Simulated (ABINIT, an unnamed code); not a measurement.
# WO3 (Pm-3m): G0W0 with ABINIT, start to end, part 2 of 3

How does a plane-wave GW calculation on WO3 (Pm-3m) run from the first input to the gap?

ABINIT 10.8.3; LDA and many-body steps on it, plane waves. Known limits of the many-body steps: not at the basis limit; no spin-orbit coupling; coarse k mesh.

So far. Step 2 (Ground state): The gap is indirect, with the least direct gap 1.06 eV higher.

## 3. Bands along the symmetry lines

Level of this step: DFT, LDA, plane waves, norm-conserving pseudopotentials (ABINIT).

Levels along a band path, at the cheap level, show where the edges lie and whether the meshes to come will hold them.

run.abi

```
acell 3*1.0 Angstrom
rprim 
  3.806204750000 0.000000000000 0.000000000000
  0.000000000000 3.806204750000 0.000000000000
  0.000000000000 0.000000000000 3.806204750000
ntypat 2
znucl 74 8
natom 4
typat 1 2 2 2
xred 
  0.000000000000 0.000000000000 0.000000000000
  0.000000000000 0.000000000000 0.500000000000
  0.000000000000 0.500000000000 0.000000000000
  0.500000000000 0.000000000000 0.000000000000
pp_dirpath "pseudos"
pseudos "W.upf, O.upf"
ecut 36
iscf -2
irdden 1
kptopt 0
nkpt 50
kpt 
  0.00000000 0.00000000 0.00000000
  0.00000000 0.06250000 0.00000000
  0.00000000 0.12500000 0.00000000
  0.00000000 0.18750000 0.00000000
  0.00000000 0.25000000 0.00000000
  0.00000000 0.31250000 0.00000000
  0.00000000 0.37500000 0.00000000
  0.00000000 0.43750000 0.00000000
  0.00000000 0.50000000 0.00000000
  0.06250000 0.50000000 0.00000000
  0.12500000 0.50000000 0.00000000
  0.18750000 0.50000000 0.00000000
  0.25000000 0.50000000 0.00000000
  0.31250000 0.50000000 0.00000000
  0.37500000 0.50000000 0.00000000
  0.43750000 0.50000000 0.00000000
  0.50000000 0.50000000 0.00000000
  0.43750000 0.43750000 0.00000000
  0.37500000 0.37500000 0.00000000
  0.31250000 0.31250000 0.00000000
  0.25000000 0.25000000 0.00000000
  0.18750000 0.18750000 0.00000000
  0.12500000 0.12500000 0.00000000
  0.06250000 0.06250000 0.00000000
  0.00000000 0.00000000 0.00000000
  0.06250000 0.06250000 0.06250000
  0.12500000 0.12500000 0.12500000
  0.18750000 0.18750000 0.18750000
  0.25000000 0.25000000 0.25000000
  0.31250000 0.31250000 0.31250000
  0.37500000 0.37500000 0.37500000
  0.43750000 0.43750000 0.43750000
  0.50000000 0.50000000 0.50000000
  0.43750000 0.50000000 0.43750000
  0.37500000 0.50000000 0.37500000
  0.31250000 0.50000000 0.31250000
  0.25000000 0.50000000 0.25000000
  0.18750000 0.50000000 0.18750000
  0.12500000 0.50000000 0.12500000
  0.06250000 0.50000000 0.06250000
  0.00000000 0.50000000 0.00000000
  0.50000000 0.50000000 0.50000000
  0.50000000 0.50000000 0.43750000
  0.50000000 0.50000000 0.37500000
  0.50000000 0.50000000 0.31250000
  0.50000000 0.50000000 0.25000000
  0.50000000 0.50000000 0.18750000
  0.50000000 0.50000000 0.12500000
  0.50000000 0.50000000 0.06250000
  0.50000000 0.50000000 0.00000000
istwfk *1
nband 23
nbdbuf 2
tolwfr 1e-08
nstep 40
prtwf 0
prtvol 0
indata_prefix "in"
outdata_prefix "out"
tmpdata_prefix "tmp"
```

Command:

```console
> OMP_NUM_THREADS=1 mpirun -n 4 abinit run.abi > log
```

Numbers of over 12 decimals in the logs are rounded to 6 here.

The program printed:

```text
.Version 10.8.3 of ABINIT. v10.8.2 released Aug 2026.

 Symmetries : space group Pm -3 m (#221); Bravais cP (primitive cubic)
[... echo of the input left out ...]
== DATASET  1 ==================================================================
-   mpi_nproc: 4, omp_nthreads: 1 (-1 if OMP is not activated)

--- !DatasetInfo
iteration_state: {dtset: 1, }
dimensions: {natom: 4, nkpt: 50, mband: 23, nsppol: 1, nspinor: 1, nspden: 1, mpw: 3887, }
cutoff_energies: {ecut:  36.0, pawecutdg:  -1.0, }
electrons: {nelect:   3.20000000E+01, charge:   0.00000000E+00, occopt:   1.00000000E+00, tsmear:   1.00000000E-02, }

 Real(R)+Recip(G) space primitive vectors, cartesian coordinates (Bohr,Bohr^-1):
 R(1)=  7.1926846  0.0000000  0.0000000  G(1)=  0.1390301  0.0000000  0.0000000
 R(2)=  0.0000000  7.1926846  0.0000000  G(2)=  0.0000000  0.1390301  0.0000000
 R(3)=  0.0000000  0.0000000  7.1926846  G(3)=  0.0000000  0.0000000  0.1390301
 Unit cell volume ucvol=  3.7211146E+02 bohr^3
 Angles (23,13,12)=  9.00000000E+01  9.00000000E+01  9.00000000E+01 degrees

 getcut: wavevector=  0.0000  0.0000  0.0000  ngfft=  40  40  40
         ecut(hartree)=     36.000   => boxcut(ratio)=   2.05898

--- Pseudopotential description ------------------------------------------------
- W Generated using ONCVPSP code by D. R. Hamann
- 74.00000  14.00000  180309                  znucl, zion, pspdat
12 -1012 3 -1 1380                            pspcod,pspxc,lmax,lloc,mmax
     nproj     2     2     2     2
  pspatm : epsatm=   11.27607432
         --- l  ekb(1:nproj) -->
             0   13.067706    1.861453
             1    9.142164    1.419943
             2    4.508223    0.515609
[...]
pspatm: atomic psp has been read  and splines computed

- O Generated using ONCVPSP code by D. R. Hamann
-  8.00000   6.00000  201201                  znucl, zion, pspdat
12 -1012 2 -1 926                             pspcod,pspxc,lmax,lloc,mmax
     nproj     2     2     1     0
  pspatm : epsatm=    6.27558587
         --- l  ekb(1:nproj) -->
[...]
2   -1.033686
 pspatm: atomic psp has been read  and splines computed

--------------------------------------------------------------------------------

================================================================================
 prteigrs : about to open file out_EIG
 Non-SCF case, kpt    1 (  0.00000  0.00000  0.00000), residuals and eigenvalues=
  6.89E-09  1.75E-09  2.44E-09  5.13E-09  6.73E-09  2.33E-09  5.49E-09  2.55E-09
  4.71E-09  6.33E-09  3.96E-09  5.61E-09  6.54E-09  2.21E-09  6.02E-09  5.72E-09
  2.36E-09  4.82E-09  8.48E-09  9.26E-09  4.60E-09  3.34E-09  5.64E-05
 -2.6210E+00 -1.3049E+00 -1.3049E+00 -1.3049E+00 -5.3834E-01 -5.0744E-01
 -5.0744E-01  1.2308E-02  1.2308E-02  1.2308E-02  8.4199E-02  8.4199E-02
  8.4199E-02  8.8370E-02  8.8370E-02  8.8370E-02  1.4724E-01  1.4724E-01
[...]
3.2730E-01  3.9790E-01  5.0385E-01  5.7394E-01  5.7397E-01
 Non-SCF case, kpt   50 (  0.50000  0.50000  0.00000), residuals and eigenvalues=
[...]
-4.5975E-01 -1.3641E-01 -1.2532E-01 -7.6231E-02 -2.3487E-03 -2.3487E-03
  4.4301E-02  5.6534E-02  5.6534E-02  1.2705E-01  2.7753E-01  2.7753E-01
  3.2727E-01  3.8839E-01  5.0678E-01  5.7263E-01  5.7269E-01

--- !ResultsGS
iteration_state: {dtset: 1, }
comment   : Summary of ground state results
lattice_vectors:
- [  7.1926846,   0.0000000,   0.0000000, ]
- [  0.0000000,   7.1926846,   0.0000000, ]
- [  0.0000000,   0.0000000,   7.1926846, ]
lattice_lengths: [   7.19268,    7.19268,    7.19268, ]
lattice_angles: [ 90.000,  90.000,  90.000, ] # degrees, (23, 13, 12)
lattice_volume:   3.7211146E+02
convergence: {deltae:  0.000E+00, res2:  0.000E+00, residm:  9.983E-09, diffor:  0.000E+00, }
etotal    :  -1.25525933E+02
entropy   :   0.00000000E+00
fermie    :   1.27486584E-01
cartesian_stress_tensor: null
pressure_GPa: null
xred      :
- [  0.0000E+00,   0.0000E+00,   0.0000E+00,  W]
- [  0.0000E+00,   0.0000E+00,   5.0000E-01,  O]
- [  0.0000E+00,   5.0000E-01,   0.0000E+00,  O]
- [  5.0000E-01,   0.0000E+00,   0.0000E+00,  O]
cartesian_forces: null
force_length_stats: {min: null, max: null, mean: null, }

 Integrated electronic density in atomic spheres:
 ------------------------------------------------
 Atom  Sphere_radius  Integrated_density
[...]
================================================================================

 ----iterations are completed or convergence reached----

 Mean square residual over all n,k,spin=   52.411E-10; max=  99.826E-10
 reduced coordinates (array xred) for    4 atoms
[...]
0.000000000000      0.500000000000      0.000000000000
       0.500000000000      0.000000000000      0.000000000000

 cartesian coordinates (angstrom) at end:
    1      0.000000     0.000000     0.000000
    2      0.000000     0.000000     1.903102
    3      0.000000     1.903102     0.000000
    4      1.903102     0.000000     0.000000
 length scales=  1.889726125908  1.889726125908  1.889726125908 bohr
              =  1.000000000000  1.000000000000  1.000000000000 angstroms
 prteigrs : about to open file out_EIG
 Eigenvalues (hartree) for nkpt=  50  k points:
 kpt#   1, nband= 23, wtk=  1.00000, kpt=  0.0000  0.0000  0.0000 (reduced coord)
[...]
kpt#   2, nband= 23, wtk=  1.00000, kpt=  0.0000  0.0625  0.0000 (reduced coord)
[...]
kpt#   3, nband= 23, wtk=  1.00000, kpt=  0.0000  0.1250  0.0000 (reduced coord)
[...]
kpt#  49, nband= 23, wtk=  1.00000, kpt=  0.5000  0.5000  0.0625 (reduced coord)
[...]
0.27866    0.27866    0.32730    0.39790    0.50385    0.57394    0.57397
 kpt#  50, nband= 23, wtk=  1.00000, kpt=  0.5000  0.5000  0.0000 (reduced coord)
  -2.62095   -1.30739   -1.30739   -1.30460   -0.51592   -0.45975   -0.45975   -0.13641
  -0.12532   -0.07623   -0.00235   -0.00235    0.04430    0.05653    0.05653    0.12705
   0.27753    0.27753    0.32727    0.38839    0.50678    0.57263    0.57269

== END DATASET(S) ==============================================================
================================================================================

 -outvars: echo values of variables after computation  --------
            nband          23
             nkpt          50
          spgroup         221
 [... the other variables as echoed above ...]

 Calculation completed.
```

This step gave:

```yaml
gap: 0.5374 eV
k_of_the_valence_top: 0.5, 0.5, 0.5
k_of_the_conduction_bottom: 0, 0, 0
least_direct_gap: 1.602 eV
```

The gap is 0.537 eV, as in the run before at this level.

Electronic bands along the path, in eV, zero at the top of the highest filled band:

| point | band 13 | band 14 | band 15 | band 16 | band 17 | band 18 | band 19 | band 20 |
| --- | --- | --- | --- | --- | --- | --- | --- | --- |
| Γ | -1.18 | -1.06 | -1.06 | -1.06 | 0.54 | 0.54 | 0.54 | 5.64 |
| halfway | -2.09 | -1.33 | -1.09 | -1.09 | 0.57 | 2.57 | 2.57 | 5.65 |
| X | -2.49 | -1.48 | -1.08 | -1.08 | 0.59 | 4.06 | 4.06 | 5.66 |
| halfway | -2.06 | -2.01 | -1.68 | -0.59 | 2.59 | 4.07 | 4.58 | 6.79 |
| M | -2.26 | -1.93 | -1.93 | -0.01 | 4.08 | 4.08 | 5.44 | 7.10 |
| halfway | -1.96 | -1.76 | -1.70 | -0.75 | 2.49 | 2.66 | 3.43 | 6.60 |
| Γ | -1.18 | -1.06 | -1.06 | -1.06 | 0.54 | 0.54 | 0.54 | 5.64 |
| halfway | -3.99 | -0.92 | -0.92 | -0.62 | 3.25 | 3.54 | 3.54 | 8.88 |
| R | -5.44 | 0.00 | 0.00 | 0.00 | 5.46 | 5.46 | 5.46 | 8.74 |
| halfway | -3.99 | -0.81 | -0.80 | -0.47 | 3.45 | 4.52 | 4.68 | 9.26 |
| X | -2.49 | -1.48 | -1.08 | -1.08 | 0.59 | 4.06 | 4.06 | 5.66 |
| jump to R | -5.44 | 0.00 | 0.00 | 0.00 | 5.46 | 5.46 | 5.46 | 8.74 |
| halfway | -4.76 | -0.62 | -0.62 | -0.01 | 4.61 | 4.61 | 5.45 | 9.43 |
| M | -2.26 | -1.93 | -1.93 | -0.01 | 4.08 | 4.08 | 5.44 | 7.10 |

## 4. Empty states on the mesh, 4×4×4 mesh, 47 bands

The sums over transitions need many empty states on a uniform mesh; this step solves for them.

run.abi

```
acell 3*1.0 Angstrom
rprim 
  3.806204750000 0.000000000000 0.000000000000
  0.000000000000 3.806204750000 0.000000000000
  0.000000000000 0.000000000000 3.806204750000
ntypat 2
znucl 74 8
natom 4
typat 1 2 2 2
xred 
  0.000000000000 0.000000000000 0.000000000000
  0.000000000000 0.000000000000 0.500000000000
  0.000000000000 0.500000000000 0.000000000000
  0.500000000000 0.000000000000 0.000000000000
pp_dirpath "pseudos"
pseudos "W.upf, O.upf"
ecut 36
ngkpt 4 4 4
nshiftk 1
shiftk 0 0 0
kptopt 1
chksymbreak 0
iscf -2
irdden 1
istwfk *1
nband 47
nbdbuf 4
tolwfr 1e-09
nstep 60
prtvol 0
indata_prefix "in"
outdata_prefix "out"
tmpdata_prefix "tmp"
```

The program printed:

```text
.Version 10.8.3 of ABINIT. v10.8.2 released Aug 2026.

 Symmetries : space group Pm -3 m (#221); Bravais cP (primitive cubic)
[... echo of the input left out ...]
== DATASET  1 ==================================================================
-   mpi_nproc: 4, omp_nthreads: 1 (-1 if OMP is not activated)

--- !DatasetInfo
iteration_state: {dtset: 1, }
dimensions: {natom: 4, nkpt: 10, mband: 47, nsppol: 1, nspinor: 1, nspden: 1, mpw: 3887, }
cutoff_energies: {ecut:  36.0, pawecutdg:  -1.0, }
electrons: {nelect:   3.20000000E+01, charge:   0.00000000E+00, occopt:   1.00000000E+00, tsmear:   1.00000000E-02, }

 Real(R)+Recip(G) space primitive vectors, cartesian coordinates (Bohr,Bohr^-1):
 R(1)=  7.1926846  0.0000000  0.0000000  G(1)=  0.1390301  0.0000000  0.0000000
 R(2)=  0.0000000  7.1926846  0.0000000  G(2)=  0.0000000  0.1390301  0.0000000
 R(3)=  0.0000000  0.0000000  7.1926846  G(3)=  0.0000000  0.0000000  0.1390301
 Unit cell volume ucvol=  3.7211146E+02 bohr^3
 Angles (23,13,12)=  9.00000000E+01  9.00000000E+01  9.00000000E+01 degrees

 getcut: wavevector=  0.0000  0.0000  0.0000  ngfft=  40  40  40
         ecut(hartree)=     36.000   => boxcut(ratio)=   2.05898

--- Pseudopotential description ------------------------------------------------
- W Generated using ONCVPSP code by D. R. Hamann
- 74.00000  14.00000  180309                  znucl, zion, pspdat
12 -1012 3 -1 1380                            pspcod,pspxc,lmax,lloc,mmax
     nproj     2     2     2     2
  pspatm : epsatm=   11.27607432
         --- l  ekb(1:nproj) -->
             0   13.067706    1.861453
             1    9.142164    1.419943
             2    4.508223    0.515609
[...]
pspatm: atomic psp has been read  and splines computed

- O Generated using ONCVPSP code by D. R. Hamann
-  8.00000   6.00000  201201                  znucl, zion, pspdat
12 -1012 2 -1 926                             pspcod,pspxc,lmax,lloc,mmax
     nproj     2     2     1     0
  pspatm : epsatm=    6.27558587
         --- l  ekb(1:nproj) -->
[...]
2   -1.033686
 pspatm: atomic psp has been read  and splines computed

--------------------------------------------------------------------------------

================================================================================
 prteigrs : about to open file out_EIG
 Non-SCF case, kpt    1 (  0.00000  0.00000  0.00000), residuals and eigenvalues=
  4.09E-10  1.31E-10  2.82E-10  8.13E-10  4.70E-10  7.37E-11  4.84E-10  1.86E-10
  2.87E-10  4.06E-10  2.60E-10  6.57E-10  6.66E-10  1.46E-10  3.44E-10  4.07E-10
  2.10E-10  2.66E-10  8.38E-10  1.10E-10  4.61E-10  7.87E-10  1.37E-10  7.91E-10
[...]
6.11E-10  8.11E-10  3.92E-10  1.87E-09  3.30E-09  3.92E-09  3.58E-08
 -2.6210E+00 -1.3049E+00 -1.3049E+00 -1.3049E+00 -5.3834E-01 -5.0744E-01
 -5.0744E-01  1.2308E-02  1.2308E-02  1.2308E-02  8.4199E-02  8.4199E-02
  8.4199E-02  8.8370E-02  8.8370E-02  8.8370E-02  1.4724E-01  1.4724E-01
  1.4724E-01  3.3490E-01  3.3490E-01  3.6615E-01  6.4245E-01  6.4245E-01
  6.4683E-01  7.3337E-01  7.3337E-01  7.3337E-01  9.2277E-01  9.2277E-01
  9.2277E-01  1.0044E+00  1.0447E+00  1.0601E+00  1.0601E+00  1.0601E+00
  1.0905E+00  1.0905E+00  1.0905E+00  1.2209E+00  1.2209E+00  1.2209E+00
  1.4874E+00  1.4874E+00  1.4874E+00  1.4991E+00  1.4991E+00
 prteigrs : prtvol=0 or 1, do not print more k-points.

--- !ResultsGS
iteration_state: {dtset: 1, }
comment   : Summary of ground state results
lattice_vectors:
- [  7.1926846,   0.0000000,   0.0000000, ]
- [  0.0000000,   7.1926846,   0.0000000, ]
- [  0.0000000,   0.0000000,   7.1926846, ]
lattice_lengths: [   7.19268,    7.19268,    7.19268, ]
lattice_angles: [ 90.000,  90.000,  90.000, ] # degrees, (23, 13, 12)
lattice_volume:   3.7211146E+02
convergence: {deltae:  0.000E+00, res2:  0.000E+00, residm:  9.950E-10, diffor:  0.000E+00, }
etotal    :  -1.25525933E+02
entropy   :   0.00000000E+00
fermie    :   1.27486584E-01
cartesian_stress_tensor: null
pressure_GPa: null
xred      :
- [  0.0000E+00,   0.0000E+00,   0.0000E+00,  W]
- [  0.0000E+00,   0.0000E+00,   5.0000E-01,  O]
- [  0.0000E+00,   5.0000E-01,   0.0000E+00,  O]
- [  5.0000E-01,   0.0000E+00,   0.0000E+00,  O]
cartesian_forces: null
force_length_stats: {min: null, max: null, mean: null, }

 Integrated electronic density in atomic spheres:
 ------------------------------------------------
 Atom  Sphere_radius  Integrated_density
[...]
================================================================================

 ----iterations are completed or convergence reached----

 Mean square residual over all n,k,spin=   45.179E-11; max=  99.495E-11
 reduced coordinates (array xred) for    4 atoms
[...]
0.000000000000      0.500000000000      0.000000000000
       0.500000000000      0.000000000000      0.000000000000

 cartesian coordinates (angstrom) at end:
    1      0.000000     0.000000     0.000000
    2      0.000000     0.000000     1.903102
    3      0.000000     1.903102     0.000000
    4      1.903102     0.000000     0.000000
 length scales=  1.889726125908  1.889726125908  1.889726125908 bohr
              =  1.000000000000  1.000000000000  1.000000000000 angstroms
 prteigrs : about to open file out_EIG
 Eigenvalues (hartree) for nkpt=  10  k points:
 kpt#   1, nband= 47, wtk=  0.01563, kpt=  0.0000  0.0000  0.0000 (reduced coord)
[...]
0.64683    0.73337    0.73337    0.73337    0.92277    0.92277    0.92277    1.00435
   1.04472    1.06006    1.06006    1.06006    1.09046    1.09046    1.09046    1.22088
   1.22088    1.22088    1.48738    1.48738    1.48738    1.49914    1.49914
 prteigrs : prtvol=0 or 1, do not print more k-points.

== END DATASET(S) ==============================================================
================================================================================

 -outvars: echo values of variables after computation  --------
            nband          47
             nkpt          10
          spgroup         221
 [... the other variables as echoed above ...]

 Calculation completed.
```

Numbers from this step:

- gap: 0.5374 eV
- k of the valence top: 0.5, 0.5, 0.5
- k of the conduction bottom: 0, 0, 0
- least direct gap: 1.602 eV
- k points computed: 10
- lowest point of the top converged band, above the valence top: 31.47 eV

On this mesh the gap is 0.537 eV.

## 5. Screening, 4×4×4 mesh, 43 bands, screening to 98 eV

The RPA dielectric matrix is built and inverted for each q.

This step: RPA screening on LDA, plane waves, norm-conserving pseudopotentials.

Changes to run.abi since step 4:

```diff
@@ -22,10 +22,11 @@
 chksymbreak 0
-iscf -2
-irdden 1
 istwfk *1
-nband 47
-nbdbuf 4
-tolwfr 1e-09
-nstep 60
-prtvol 0
+occopt 1
+irdwfk 1
+optdriver 3
+nband 43
+ecuteps 3.6
+inclvkb 2
+awtr 1
+symchi 1
 indata_prefix "in"
```

The program printed:

```text
.Version 10.8.3 of ABINIT. v10.8.2 released Aug 2026.

 Symmetries : space group Pm -3 m (#221); Bravais cP (primitive cubic)
[... echo of the input left out ...]
== DATASET  1 ==================================================================
-   mpi_nproc: 4, omp_nthreads: 1 (-1 if OMP is not activated)

--- !DatasetInfo
iteration_state: {dtset: 1, }
dimensions: {natom: 4, nkpt: 10, mband: 43, nsppol: 1, nspinor: 1, nspden: 1, mpw: 3887, }
cutoff_energies: {ecut:  36.0, pawecutdg:  -1.0, }
electrons: {nelect:   3.20000000E+01, charge:   0.00000000E+00, occopt:   1.00000000E+00, tsmear:   1.00000000E-02, }

 SCREENING: Calculation of the susceptibility and dielectric matrices

 Based on a program developped by R.W. Godby, V. Olevano, G. Onida, and L. Reining.
 Incorporated in ABINIT by V. Olevano, G.-M. Rignanese, and M. Torrent.
.Using double precision arithmetic ; gwpc =  8

[... cell and pseudopotentials left out ...]
--------------------------------------------------------------------------------

 ==== K-mesh for the wavefunctions ====
 Number of points in the irreducible wedge :    10
[... list of points left out ...]
 Together with 48 symmetry operations and time-reversal symmetry
 yields    64 points in the full Brillouin Zone.

 ==== Q-mesh for the screening function ====
 Number of points in the irreducible wedge :    10
[... list of points left out ...]
 Together with 48 symmetry operations and time-reversal symmetry
 yields    64 points in the full Brillouin Zone.

 setmesh: FFT mesh size selected  =    25x   25x   25
          total number of points  =        15625

 vcoul_init : cutoff-mode = AUXILIARY_FUNCTION
 q-points for optical limit:   1
     1)      0.000010    0.000020    0.000030

- screening: taking advantage of time-reversal symmetry
- Maximum band index for partially occupied states nbvw = 16
- Remaining bands to be divided among processors   nbcw = 27
- Number of bands treated by each node ~6

 Number of electrons calculated from density =   32.0000; Expected =   32.0000
 average of density, n =  0.085996
 r_s =    1.4054
 omega_plasma =   28.2875 [eV]

 calculating chi0 at frequencies [eV] :
  1    0.000000E+00    0.000000E+00
  2    0.000000E+00    2.828747E+01

--------------------------------------------------------------------------------
  q-point number  1        q = ( 0.000000, 0.000000, 0.000000) [r.l.u.]
--------------------------------------------------------------------------------
[... chi0 elements left out ...]
 For q-point:  0.000010 0.000020 0.000030
  dielectric constant =  16.5359
  dielectric constant without local fields =  17.2087

  Average fulfillment of the sum rule on Im[epsilon] for q-point    1 :     34.60  [%]
[... wings left out ...]
  q-point number  2        q = ( 0.250000, 0.000000, 0.000000) [r.l.u.]
--------------------------------------------------------------------------------
[... chi0 elements left out ...]
  Average fulfillment of the sum rule on Im[epsilon] for q-point    2 :     59.66  [%]

 [... 8 further q-points ...]
```

Numbers from this step:

* ε∞ with local fields, on this mesh, along the program's q direction: 16.54
* the same without local fields: 17.21
* plasma frequency: 28.29 eV
* plane waves in the screening matrix: 123

Local fields lower ε∞ by 4 %. On a Γ-centred mesh this coarse the value itself is usually too large, while a short band sum pulls it down.

(Continued in part 3 of 3.)

[Paths, hosts, dates, memory and timing lines, banners, echoed tables and standing remarks are left out of the program output.]

[Logs are printed without paths, hosts, clocks, repeated set-up lines and the standing remarks that a program may print on its own settings, such as how far it seeks lower states.]

[Runs of the session that timed out or met a known fault of the program may be left out.]

[Hosts, paths, dates, database ids (printed as entryN), source tags and the programs' standing remarks are cut or masked in the printed files.]

[G0W0 gaps are taken among the corrected bands and points alone; a level outside them can change the order at an edge.]

[Where the unnamed code stands beside ABINIT at settings called matched, ABINIT's density can come from a denser mesh and the files from another edition; pairs whose starting gaps differed by over 0.03 eV were left out, so agreement reads better than it is.]
